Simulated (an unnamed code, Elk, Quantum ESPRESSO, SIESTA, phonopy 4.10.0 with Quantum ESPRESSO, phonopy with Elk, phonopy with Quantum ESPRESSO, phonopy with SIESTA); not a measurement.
**GaSb (F-43m): modes at Γ in several programs**

Aim: the zone-centre modes of GaSb (F-43m) from the forces on displaced atoms, in more than one program.

Method: DFT LDA, scalar-relativistic, plane waves, JTH PAW pseudopotentials (first level), in Quantum ESPRESSO 7.5.

The database entry behind the starting cell differs from later determinations by our own check (about 0.4 % long), so it need not match the best structure at ambient conditions.

## Step 1: Set-up

It takes space group F-43m (No. 216, cubic). Conventional cell: a = 6.118 Å, b = 6.118 Å, c = 6.118 Å, α = 90.00°, β = 90.00°, γ = 90.00°. Nearest to Ga lie 4 Sb at 2.65 Å. Sb has 4 Ga at 2.65 Å nearest. Farther neighbours are not listed.

As a file:

```cif
data_structure
_symmetry_space_group_name_H-M 'F-43m'
_symmetry_Int_Tables_number 216
_cell_length_a 6.1180
_cell_length_b 6.1180
_cell_length_c 6.1180
_cell_angle_alpha 90.000
_cell_angle_beta 90.000
_cell_angle_gamma 90.000
_cell_volume 229.00
loop_
_atom_site_label
_atom_site_type_symbol
_atom_site_symmetry_multiplicity
_atom_site_Wyckoff_symbol
_atom_site_fract_x
_atom_site_fract_y
_atom_site_fract_z
_atom_site_occupancy
Ga1 Ga 4 a 0.00000 0.00000 0.00000 1
Sb1 Sb 4 d 0.25000 0.25000 0.75000 1
```

## Step 2: A probe with smearing

A cheap run with smearing and empty bands tells whether the crystal has a gap, which sets the smearing width and the k meshes later on.

This step: DFT LDA, scalar-relativistic, plane waves, PAW; PAW set soft_1 (unnamed code).

Contents of input.yaml:

```yaml
crystal:
  lattice:
    - [0.0, 3.059, 3.059]
    - [3.059, 0.0, 3.059]
    - [3.059, 3.059, 0.0]
  atoms:
    - { symbol: Ga, position: [0.0, 0.0, 0.0] }
    - { symbol: Sb, position: [0.25, 0.25, 0.25] }
kpoints:
  mp_grid: { grid: [6, 6, 6] }
hamiltonian:
  xc: lda
  pseudopotentials: { kind: paw, paw: { folder: soft_1 }, xc_functional: pbe }
scf:
  occupations: { method: gaussian, width: 0.1 }
output:
  forces: true
  stress: true
  eigenvalues: true
```

Run with:

```bash
$ dft run input.yaml --threads 2 --pin off --max-ram 5120MiB --backend cpu --events-out ev --progress --plain --runs-dir out
```

Numbers of over 12 decimals in the logs are rounded to 6 here.

Output:

```text
Engine: dft, x86_64-unknown-linux-gnu
Pseudopotentials: kind: paw
Pseudopotential: Ga, paw, valence charge 13, recommended cutoff 420 eV (normal), soft_1/Ga.paw
Pseudopotential: Sb, paw, valence charge 15, recommended cutoff 420 eV (normal), soft_1/Sb.paw
Functional definition: SPW92
  exchange = slater_x
  correlation = pw_c
Crystal: 2 atoms, lattice volume = 57.249 Å³
Basis set: ecut = 420 eV, 1139 PW (Γ)
Bands: 18, of which v1, the nominal top of the filled ones, is band 14 counted from 1 (13 counted from 0)
Symmetry: 24 space group operations
Space group: F-43m (ITA 216), of the structure as read, at distance tolerance 3.9e-5 Å
k-points: 16 of 216 (time reversal used)
Non-local potential: Ga, projectors of the file, l = 0: 2, l = 1: 2, l = 2: 3, l = 3: 1
Non-local potential: Sb, projectors of the file, l = 0: 2, l = 1: 2, l = 2: 2, l = 3: 1
[...]
E_ewald      = -2493.919138
  E_core_change = 2.287292  (= ΣΔE_core)
  E_smearing   = -0.000720  (= −TS)
  E_closure    = 0.000000  (closes the sum)
  Σ components = -10043.078404   (vs F -10043.078404, Δ=0.00e0)
--- Forces (eV/Å), atoms counted from 1 ---
  atom   1  Ga    -0.00000000     0.00000000    -0.00000000
  atom   2  Sb    -0.00000000    -0.00000000    -0.00000000
  max |Σ_I F_I| component: 2.04e-16 eV/Å
--- Stress (GPa, compression-positive) ---
       -1.642370      -0.000000      -0.000000
        0.000000      -1.642370       0.000000
       -0.000000       0.000000      -1.642370
  P = ⅓ Tr σ = -1.6424 GPa (-16.424 kbar)
--- Band table (eV; the first three rows and the last of 16) ---
  k-point 0: bands = [... 10 lower, -4.0303, 7.3302, 7.5065, 7.5065, 7.5065, 10.2761, 10.2761, 10.2761]
  k-point 1: bands = [... 10 lower, -3.7496, 4.7335, 7.1053, 7.1053, 8.4025, 10.8159, 10.8159, 11.3756]
  k-point 2: bands = [... 10 lower, -3.0024, 2.2828, 6.5638, 6.5638, 7.9791, 11.2660, 11.2660, 13.8238]
  k-point 15: bands = [... 10 lower, -1.5725, 0.7595, 4.3184, 4.4922, 10.0090, 10.2685, 13.5349, 13.5660]
[key lines of the parts left out:]
SCF converged after 7 iterations
Free energy (F): -10043.078404 eV
Fermi energy:    7.537050 eV
```

Run time: 2.1 s. Hardware: 2 threads of Intel Xeon at 2.60GHz (Ice Lake), shared host; peak memory 0.36 GiB.

Worked out from the results:

| Quantity | Value |
| --- | --- |
| pressure | -1.642 GPa |
| volume per atom | 28.62 Å³ |
| gap on the k-mesh | 0 eV |

No gap opens on this mesh, so smearing is kept; the start stands at -1.6 GPa.

## Step 3: Relaxing the cell, Quantum ESPRESSO LDA

A level has its own equilibrium cell, which is sought here; levels that aren't relaxed below take the first one's cell. Plane waves with JTH PAW potentials: the basis doesn't move with the atoms and converges with the cutoff.

This step: DFT LDA, scalar-relativistic, plane waves, JTH PAW pseudopotentials (Quantum ESPRESSO 7.5).

Contents of relax.py:

```python
import os
import numpy as np
from ase.io import read, write
from ase.calculators.espresso import Espresso, EspressoProfile
from ase.constraints import FixSymmetry
from ase.optimize import BFGS
from ase.filters import FrechetCellFilter

def calculator(label):
    return Espresso(profile=EspressoProfile(command='mpirun -n 2 pw.x -nk 2', pseudo_dir=os.path.abspath('pseudo')), directory=label,
                    pseudopotentials={'Ga': 'Ga.upf', 'Sb': 'Sb.upf'}, kpts=(12, 12, 12),
                    input_data=dict(ecutwfc=68.0, ecutrho=340.0, occupations='smearing', smearing='fd', degauss=0.00735, conv_thr=1e-10,
                                    mixing_beta=0.7, electron_maxstep=200, tprnfor=True, tstress=True))

atoms = read('POSCAR')
atoms.set_constraint(FixSymmetry(atoms, symprec=1e-3))
atoms.calc = calculator('relax')
opt = BFGS(FrechetCellFilter(atoms), trajectory='relax.traj')
if not opt.run(fmax=0.002, steps=80):
    raise RuntimeError('relaxation not converged')
print('cell', atoms.cell.cellpar().round(4), 'volume per atom', round(atoms.get_volume() / len(atoms), 4))
```

Contents of POSCAR:

```
Ga Sb
 1.0000000000000000
     0.0000000000000000    3.0590000000000002    3.0590000000000002
     3.0590000000000002    0.0000000000000000    3.0590000000000002
     3.0590000000000002    3.0590000000000002    0.0000000000000000
 Ga  Sb 
   1   1
Direct
  0.0000000000000000  0.0000000000000000 -0.0000000000000000
  0.2500000000000001  0.2500000000000001  0.2499999999999999
```

Run with:

```bash
$ python relax.py
```

Output:

```text
[clock times left out]
Step          Energy          fmax
BFGS:    0   -10030.758720        0.321059
BFGS:    1   -10030.762635        0.260651
BFGS:    2   -10030.769697        0.013303
BFGS:    3   -10030.769732        0.000482
cell [ 4.2757  4.2757  4.2757 60.     60.     60.    ] volume per atom 27.6366
```

The steps of the relaxation:

| step | energy less that of the first step (eV) | volume (Å³) |
| --- | --- | --- |
| 1 | 0.0000 | 57.25 |
| 2 | -0.0039 | 56.86 |
| 3 | -0.0110 | 55.19 |
| 4 | -0.0110 | 55.27 |

| conventional cell, symmetrised | before | after | change |
| --- | --- | --- | --- |
| a (Å) | 6.118 | 6.047 | -1.2 % |
| b (Å) | 6.118 | 6.047 | -1.2 % |
| c (Å) | 6.118 | 6.047 | -1.2 % |
| volume (Å³/atom) | 28.62 | 27.64 | -3.5 % |

The relaxed structure:

```
Ga Sb
1.0
     0.00000    3.02339    3.02339
     3.02339    0.00000    3.02339
     3.02339    3.02339    0.00000
Ga Sb
1 1
Direct
  0.00000 0.00000 0.00000
  0.25000 0.25000 0.25000
```

Numbers from this step:

* volume per atom: 27.64 Å³

The cutoff is raised for this step, since the stress converges more slowly than the forces and a low one would shrink the cell.

## Step 4: Forces on displaced atoms, Quantum ESPRESSO LDA (own cell)

At the zone centre all cells move alike, so single atoms of the unit cell are moved, by 0.02 Å along the few directions that symmetry leaves unlike.

Contents of forces.py:

```python
import os
import numpy as np
from ase.io import read, write
from ase.calculators.espresso import Espresso, EspressoProfile
from glob import glob

def calculator(label):
    return Espresso(profile=EspressoProfile(command='mpirun -n 2 pw.x -nk 2', pseudo_dir=os.path.abspath('pseudo')), directory=label,
                    pseudopotentials={'Ga': 'Ga.upf', 'Sb': 'Sb.upf'}, kpts=(12, 12, 12),
                    input_data=dict(ecutwfc=50.0, ecutrho=250.0, occupations='smearing', smearing='fd', degauss=0.00735, conv_thr=1e-10,
                                    mixing_beta=0.7, electron_maxstep=200, tprnfor=True, tstress=False))

forces = []
for name in sorted(glob('POSCAR-*')):
    atoms = read(name, format='vasp')
    atoms.calc = calculator(name.replace('POSCAR', 'disp'))
    forces.append(atoms.get_forces())
    print(name, 'energy', round(atoms.get_potential_energy(), 6), 'eV  largest force', round(float(abs(forces[-1]).max()), 5), 'eV/A', flush=True)
np.save('forces.npy', np.array(forces))
```

Contents of POSCAR:

```
Ga Sb
 1.0000000000000000
     0.0000000000000000    3.0233943000000023    3.0233943000000005
     3.0233943000000010    0.0000000000000000    3.0233943000000001
     3.0233943000000010    3.0233943000000019    0.0000000000000000
 Ga  Sb 
   1   1
Direct
  0.0000000000000000  0.0000000000000000 -0.0000000000000000
  0.2500000000000001  0.2500000000000001  0.2500000000000000
```

Contents of displace.py:

```python
import phonopy
from phonopy.interface.calculator import read_crystal_structure, write_supercells_with_displacements

cell, info = read_crystal_structure('POSCAR', interface_mode='vasp')
ph = phonopy.Phonopy(cell, supercell_matrix=[1, 1, 1], primitive_matrix='P')
ph.generate_displacements(distance=0.02)
write_supercells_with_displacements('vasp', ph.supercell, ph.supercells_with_displacements)
ph.save('phonopy_disp.yaml')
print(len(ph.supercells_with_displacements), 'displaced supercells of', len(ph.supercell), 'atoms')
```

Run with:

```bash
$ python displace.py
$ python forces.py
```

Output:

```text
POSCAR-001 energy -10030.756355 eV  largest force 0.1161 eV/A
POSCAR-002 energy -10030.756355 eV  largest force 0.11611 eV/A
```

The largest force component is 0.12 eV/Å. The forces are taken at 50 Ry, well under the cutoff of the relaxation, so they carry a larger basis error.

## Step 5: Force constants by phonopy, Quantum ESPRESSO LDA (own cell)

Forces over shifts give the constants, symmetry fills in the rest, and the drift of the forces is removed so that the acoustic modes vanish at Γ.

Contents of phonons.py:

```python
import numpy as np
import phonopy

ph = phonopy.load('phonopy_disp.yaml', produce_fc=False, is_nac=False)
f = np.load('forces.npy')
ph.forces = f - f.mean(axis=1, keepdims=True)
ph.produce_force_constants()
ph.symmetrize_force_constants()
ph.run_qpoints([[0, 0, 0]])
print('THz', np.round(ph.qpoints.frequencies[0], 3))
ph.set_irreps([0, 0, 0], degeneracy_tolerance=0.05)
ph.show_irreps()
```

Run with:

```bash
$ python phonons.py
```

Output:

```text
THz [-0.     0.     0.     6.727  6.727  6.727]

-------------------------------
  Irreducible representations
-------------------------------
q-point: [0. 0. 0.]
Point group: -43m
Point group at q-point: -43m

Original rotation matrices:

     1         2         3         4         5         6
 --------  --------  --------  --------  --------  --------
  1  0  0   0  1  0   0  0  1  -1 -1 -1  -1 -1 -1   1  0  0
  0  1  0   0  0  1  -1 -1 -1   1  0  0   0  0  1  -1 -1 -1
  0  0  1  -1 -1 -1   1  0  0   0  1  0   0  1  0   0  0  1

     7         8         9        10        11        12
 --------  --------  --------  --------  --------  --------
  0  1  0   0  0  1  -1 -1 -1   1  0  0   0  1  0   0  0  1
  1  0  0   0  1  0   1  0  0   0  1  0   0  0  1  -1 -1 -1
 -1 -1 -1   1  0  0   0  0  1  -1 -1 -1   1  0  0   0  1  0

    13        14        15        16        17        18
 --------  --------  --------  --------  --------  --------
  1  0  0   0  1  0   0  0  1  -1 -1 -1   0  1  0   0  0  1
 -1 -1 -1   1  0  0   0  1  0   0  0  1  -1 -1 -1   1  0  0
  0  1  0   0  0  1  -1 -1 -1   1  0  0   0  0  1  -1 -1 -1

    19        20        21        22        23        24
 --------  --------  --------  --------  --------  --------
 -1 -1 -1   1  0  0   0  0  1  -1 -1 -1   1  0  0   0  1  0
  0  1  0   0  0  1   1  0  0   0  1  0   0  0  1  -1 -1 -1
  1  0  0   0  1  0   0  1  0   0  0  1  -1 -1 -1   1  0  0

Transformation matrix:

 0.000  0.500  0.500
-0.500 -0.500 -0.000
 0.500  0.000  0.500

Rotation matrices after transformation matrix:

     E        S4        C2        S4        C2        sgd
 --------  --------  --------  --------  --------  --------
  1  0  0   0  1  0  -1  0  0   0 -1  0   1  0  0   0  1  0
  0  1  0  -1  0  0   0 -1  0   1  0  0   0 -1  0   1  0  0
  0  0  1   0  0 -1   0  0  1   0  0 -1   0  0 -1   0  0  1

    C2        sgd       C3        sgd       C3        S4
 --------  --------  --------  --------  --------  --------
 -1  0  0   0 -1  0   0  0  1   0  0 -1   0  0  1   0  0 -1
  0  1  0  -1  0  0   1  0  0   0  1  0  -1  0  0   0 -1  0
  0  0 -1   0  0  1   0  1  0  -1  0  0   0 -1  0   1  0  0

    C3        sgd       C3        S4        C3        S4
 --------  --------  --------  --------  --------  --------
  0  0 -1   0  0  1   0  0 -1   0  0  1   0  1  0  -1  0  0
  1  0  0   0  1  0  -1  0  0   0 -1  0   0  0  1   0  0 -1
  0 -1  0   1  0  0   0  1  0  -1  0  0   1  0  0   0  1  0

    C3        sgd       C3        sgd       C3        S4
 --------  --------  --------  --------  --------  --------
  0 -1  0   1  0  0   0 -1  0   1  0  0   0  1  0  -1  0  0
  0  0  1   0  0 -1   0  0 -1   0  0  1   0  0 -1   0  0  1
 -1  0  0   0 -1  0   1  0  0   0  1  0  -1  0  0   0 -1  0

Character table:

  1 (  -0.000): T2
    ( 3,   0.0) ( 1, 180.0) ( 1, 180.0) ( 1, 180.0) ( 1, 180.0) ( 1,   0.0)
    ( 1, 180.0) ( 1,   0.0) ( 0,   0.0) ( 1,   0.0) ( 0,   0.0) ( 1, 180.0)
    ( 0,   0.0) ( 1,   0.0) ( 0,   0.0) ( 1, 180.0) ( 0,   0.0) ( 1, 180.0)
    ( 0,   0.0) ( 1,   0.0) ( 0,   0.0) ( 1,   0.0) ( 0,   0.0) ( 1, 180.0)

  4 (   6.727): T2
    ( 3,   0.0) ( 1, 180.0) ( 1, 180.0) ( 1, 180.0) ( 1, 180.0) ( 1,   0.0)
    ( 1, 180.0) ( 1,   0.0) ( 0,   0.0) ( 1,   0.0) ( 0,   0.0) ( 1, 180.0)
    ( 0,   0.0) ( 1,   0.0) ( 0,   0.0) ( 1, 180.0) ( 0,   0.0) ( 1, 180.0)
    ( 0,   0.0) ( 1,   0.0) ( 0,   0.0) ( 1,   0.0) ( 0,   0.0) ( 1, 180.0)
```

Numbers from this step:

- highest optical zone-centre mode (no LO-TO term): 224.4 cm⁻¹
- lowest optical zone-centre mode: 224.4 cm⁻¹

No LO-TO term; unit eigenvectors of the mass-weighted matrix. The modes at Γ (shares of kinetic energy by element, %):

| mode | frequency (cm⁻¹) | symmetry | Ga % | Sb % |
| --- | --- | --- | --- | --- |
| 1 | 0.0 | T2 | 36 | 64 |
| 2 | 0.0 | T2 | 36 | 64 |
| 3 | 0.0 | T2 | 36 | 64 |
| 4 | 224.4 | T2 | 64 | 36 |
| 5 | 224.4 | T2 | 64 | 36 |
| 6 | 224.4 | T2 | 64 | 36 |

Displacements in mode 5 (224.4 cm⁻¹), the largest set to 1:
```
Ga1  1.00  0.00  0.00
Sb2 -0.57  0.00  0.00
```

The lowest optical mode at Γ lies at 224 cm⁻¹.

## Step 6: Relaxing the cell, SIESTA LDA SZP

A level has its own equilibrium cell, which is sought here; levels that aren't relaxed below take the first one's cell. Strictly confined atomic orbitals (SZP) keep the basis small; forces then carry an error of the basis and a ripple from the real-space grid.

This step: DFT LDA, numerical atomic orbitals (SZP), PseudoDojo norm-conserving pseudopotentials converted to PSML (SIESTA 5.4.2).

Contents of relax.py:

```python
import os
import numpy as np
from ase.io import read, write
from ase.units import Rydberg
from ase.calculators.siesta import Siesta
from ase.calculators.siesta.parameters import Species
from ase.constraints import FixSymmetry
from ase.optimize import BFGS
from ase.filters import FrechetCellFilter

def calculator(label):
    return Siesta(label='siesta', directory=label, command='mpirun -n 2 siesta < PREFIX.fdf > PREFIX.out', xc='PW92', basis_set='SZP',
                  energy_shift=0.02 * Rydberg, mesh_cutoff=800 * Rydberg, spin='non-polarized', pseudo_path=os.path.abspath('pseudo'), symlink_pseudos=True,
                  species=[Species(symbol=e, basis_set='SZP', pseudopotential=e + '.psml') for e in ['Ga', 'Sb']],
                  fdf_arguments={'kgrid.MonkhorstPack': ['12 0 0 0.0', '0 12 0 0.0', '0 0 12 0.0'], 'SCF.DM.Tolerance': 1e-6, 'MaxSCFIterations': 200, 'SCF.MustConverge': True,
                                 'ElectronicTemperature': '0.1 eV', 'SCF.Mixer.Weight': 0.2, 'SCF.Mixer.History': 8, 'Diag.ParallelOverK': True,
                                 'Grid.CellSampling': ['0.5 0.5 0.0', '0.5 0.0 0.5', '0.0 0.5 0.5']})

atoms = read('POSCAR')
atoms.set_constraint(FixSymmetry(atoms, symprec=1e-3))
atoms.calc = calculator('relax')
opt = BFGS(FrechetCellFilter(atoms), trajectory='relax.traj')
if not opt.run(fmax=0.002, steps=80):
    raise RuntimeError('relaxation not converged')
print('cell', atoms.cell.cellpar().round(4), 'volume per atom', round(atoms.get_volume() / len(atoms), 4))
```

POSCAR is that of step 4.

Run with:

```bash
$ python relax.py
```

Output:

```text
[clock times left out]
Step          Energy          fmax
BFGS:    0    -4542.884008        0.316971
BFGS:    1    -4542.887846        0.250600
BFGS:    2    -4542.894266        0.003020
BFGS:    3    -4542.894266        0.000260
cell [ 4.3227  4.3227  4.3227 60.     60.     60.    ] volume per atom 28.5567
```

The steps of the relaxation:

| step | energy less that of the first step (eV) | largest force (eV/Å) | volume (Å³) |
| --- | --- | --- | --- |
| 1 | 0.0000 | 0.0007 | 55.27 |
| 2 | -0.0038 | 0.0005 | 55.65 |
| 3 | -0.0103 | 0.0005 | 57.10 |
| 4 | -0.0103 | 0.0005 | 57.11 |

| conventional cell, symmetrised | before | after | change |
| --- | --- | --- | --- |
| a (Å) | 6.047 | 6.113 | +1.1 % |
| b (Å) | 6.047 | 6.113 | +1.1 % |
| c (Å) | 6.047 | 6.113 | +1.1 % |
| volume (Å³/atom) | 27.64 | 28.56 | +3.3 % |

Final coordinates:

```xyz
2
Lattice="0.0000 3.0566 3.0566 3.0566 0.0000 3.0566 3.0566 3.0566 0.0000" Properties=species:S:1:pos:R:3 pbc="T T T"
Ga    0.0000    0.0000    0.0000
Sb    1.5283    1.5283    1.5283
```

Numbers from this step:

| Property | Result |
| --- | --- |
| volume per atom | 28.56 Å³ |

Its volume is 3.3 % above that of the first level.

## Step 7: Displaced cells, SIESTA LDA SZP (own cell)

Contents of forces.py:

```python
import os
import numpy as np
from ase.io import read, write
from ase.units import Rydberg
from ase.calculators.siesta import Siesta
from ase.calculators.siesta.parameters import Species
from glob import glob

def calculator(label):
    return Siesta(label='siesta', directory=label, command='mpirun -n 2 siesta < PREFIX.fdf > PREFIX.out', xc='PW92', basis_set='SZP',
                  energy_shift=0.02 * Rydberg, mesh_cutoff=800 * Rydberg, spin='non-polarized', pseudo_path=os.path.abspath('pseudo'), symlink_pseudos=True,
                  species=[Species(symbol=e, basis_set='SZP', pseudopotential=e + '.psml') for e in ['Ga', 'Sb']],
                  fdf_arguments={'kgrid.MonkhorstPack': ['12 0 0 0.0', '0 12 0 0.0', '0 0 12 0.0'], 'SCF.DM.Tolerance': 1e-6, 'MaxSCFIterations': 200, 'SCF.MustConverge': True,
                                 'ElectronicTemperature': '0.1 eV', 'SCF.Mixer.Weight': 0.2, 'SCF.Mixer.History': 8, 'Diag.ParallelOverK': True,
                                 'Grid.CellSampling': ['0.5 0.5 0.0', '0.5 0.0 0.5', '0.0 0.5 0.5']})

forces = []
for name in sorted(glob('POSCAR-*')):
    atoms = read(name, format='vasp')
    atoms.calc = calculator(name.replace('POSCAR', 'disp'))
    forces.append(atoms.get_forces())
    print(name, 'energy', round(atoms.get_potential_energy(), 6), 'eV  largest force', round(float(abs(forces[-1]).max()), 5), 'eV/A', flush=True)
np.save('forces.npy', np.array(forces))
```

Contents of POSCAR:

```
Ga Sb
 1.0000000000000000
     0.0000000000000000    3.0565810999999998    3.0565810999999994
     3.0565810999999989    0.0000000000000000    3.0565810999999994
     3.0565810999999989    3.0565810999999998    0.0000000000000000
 Ga  Sb 
   1   1
Direct
  0.0000000000000000  0.0000000000000000  0.0000000000000000
  0.2500000000000001  0.2500000000000000  0.2500000000000000
```

displace.py is that of step 4.

Run with:

```bash
$ python displace.py
$ python forces.py
```

Output:

```text
POSCAR-001 energy -4542.890883 eV  largest force 0.13665 eV/A
POSCAR-002 energy -4542.890878 eV  largest force 0.13642 eV/A
```

Numbers from this step:

```
net force left over, by displaced cell : 1.60e-4, 5.70e-4 eV/Å
```

The largest force component is 0.14 eV/Å.

(Part 1 of 2 ends here.)

[Host names and launcher messages were left out of these logs when they were recorded.]

[Logs are printed without paths, hosts, clocks, repeated set-up lines and the standing remarks that a program may print on its own settings, such as how far it seeks lower states.]

[Hosts, paths, dates, database ids (printed as entryN), source tags and the programs' standing remarks are cut or masked in the printed files.]
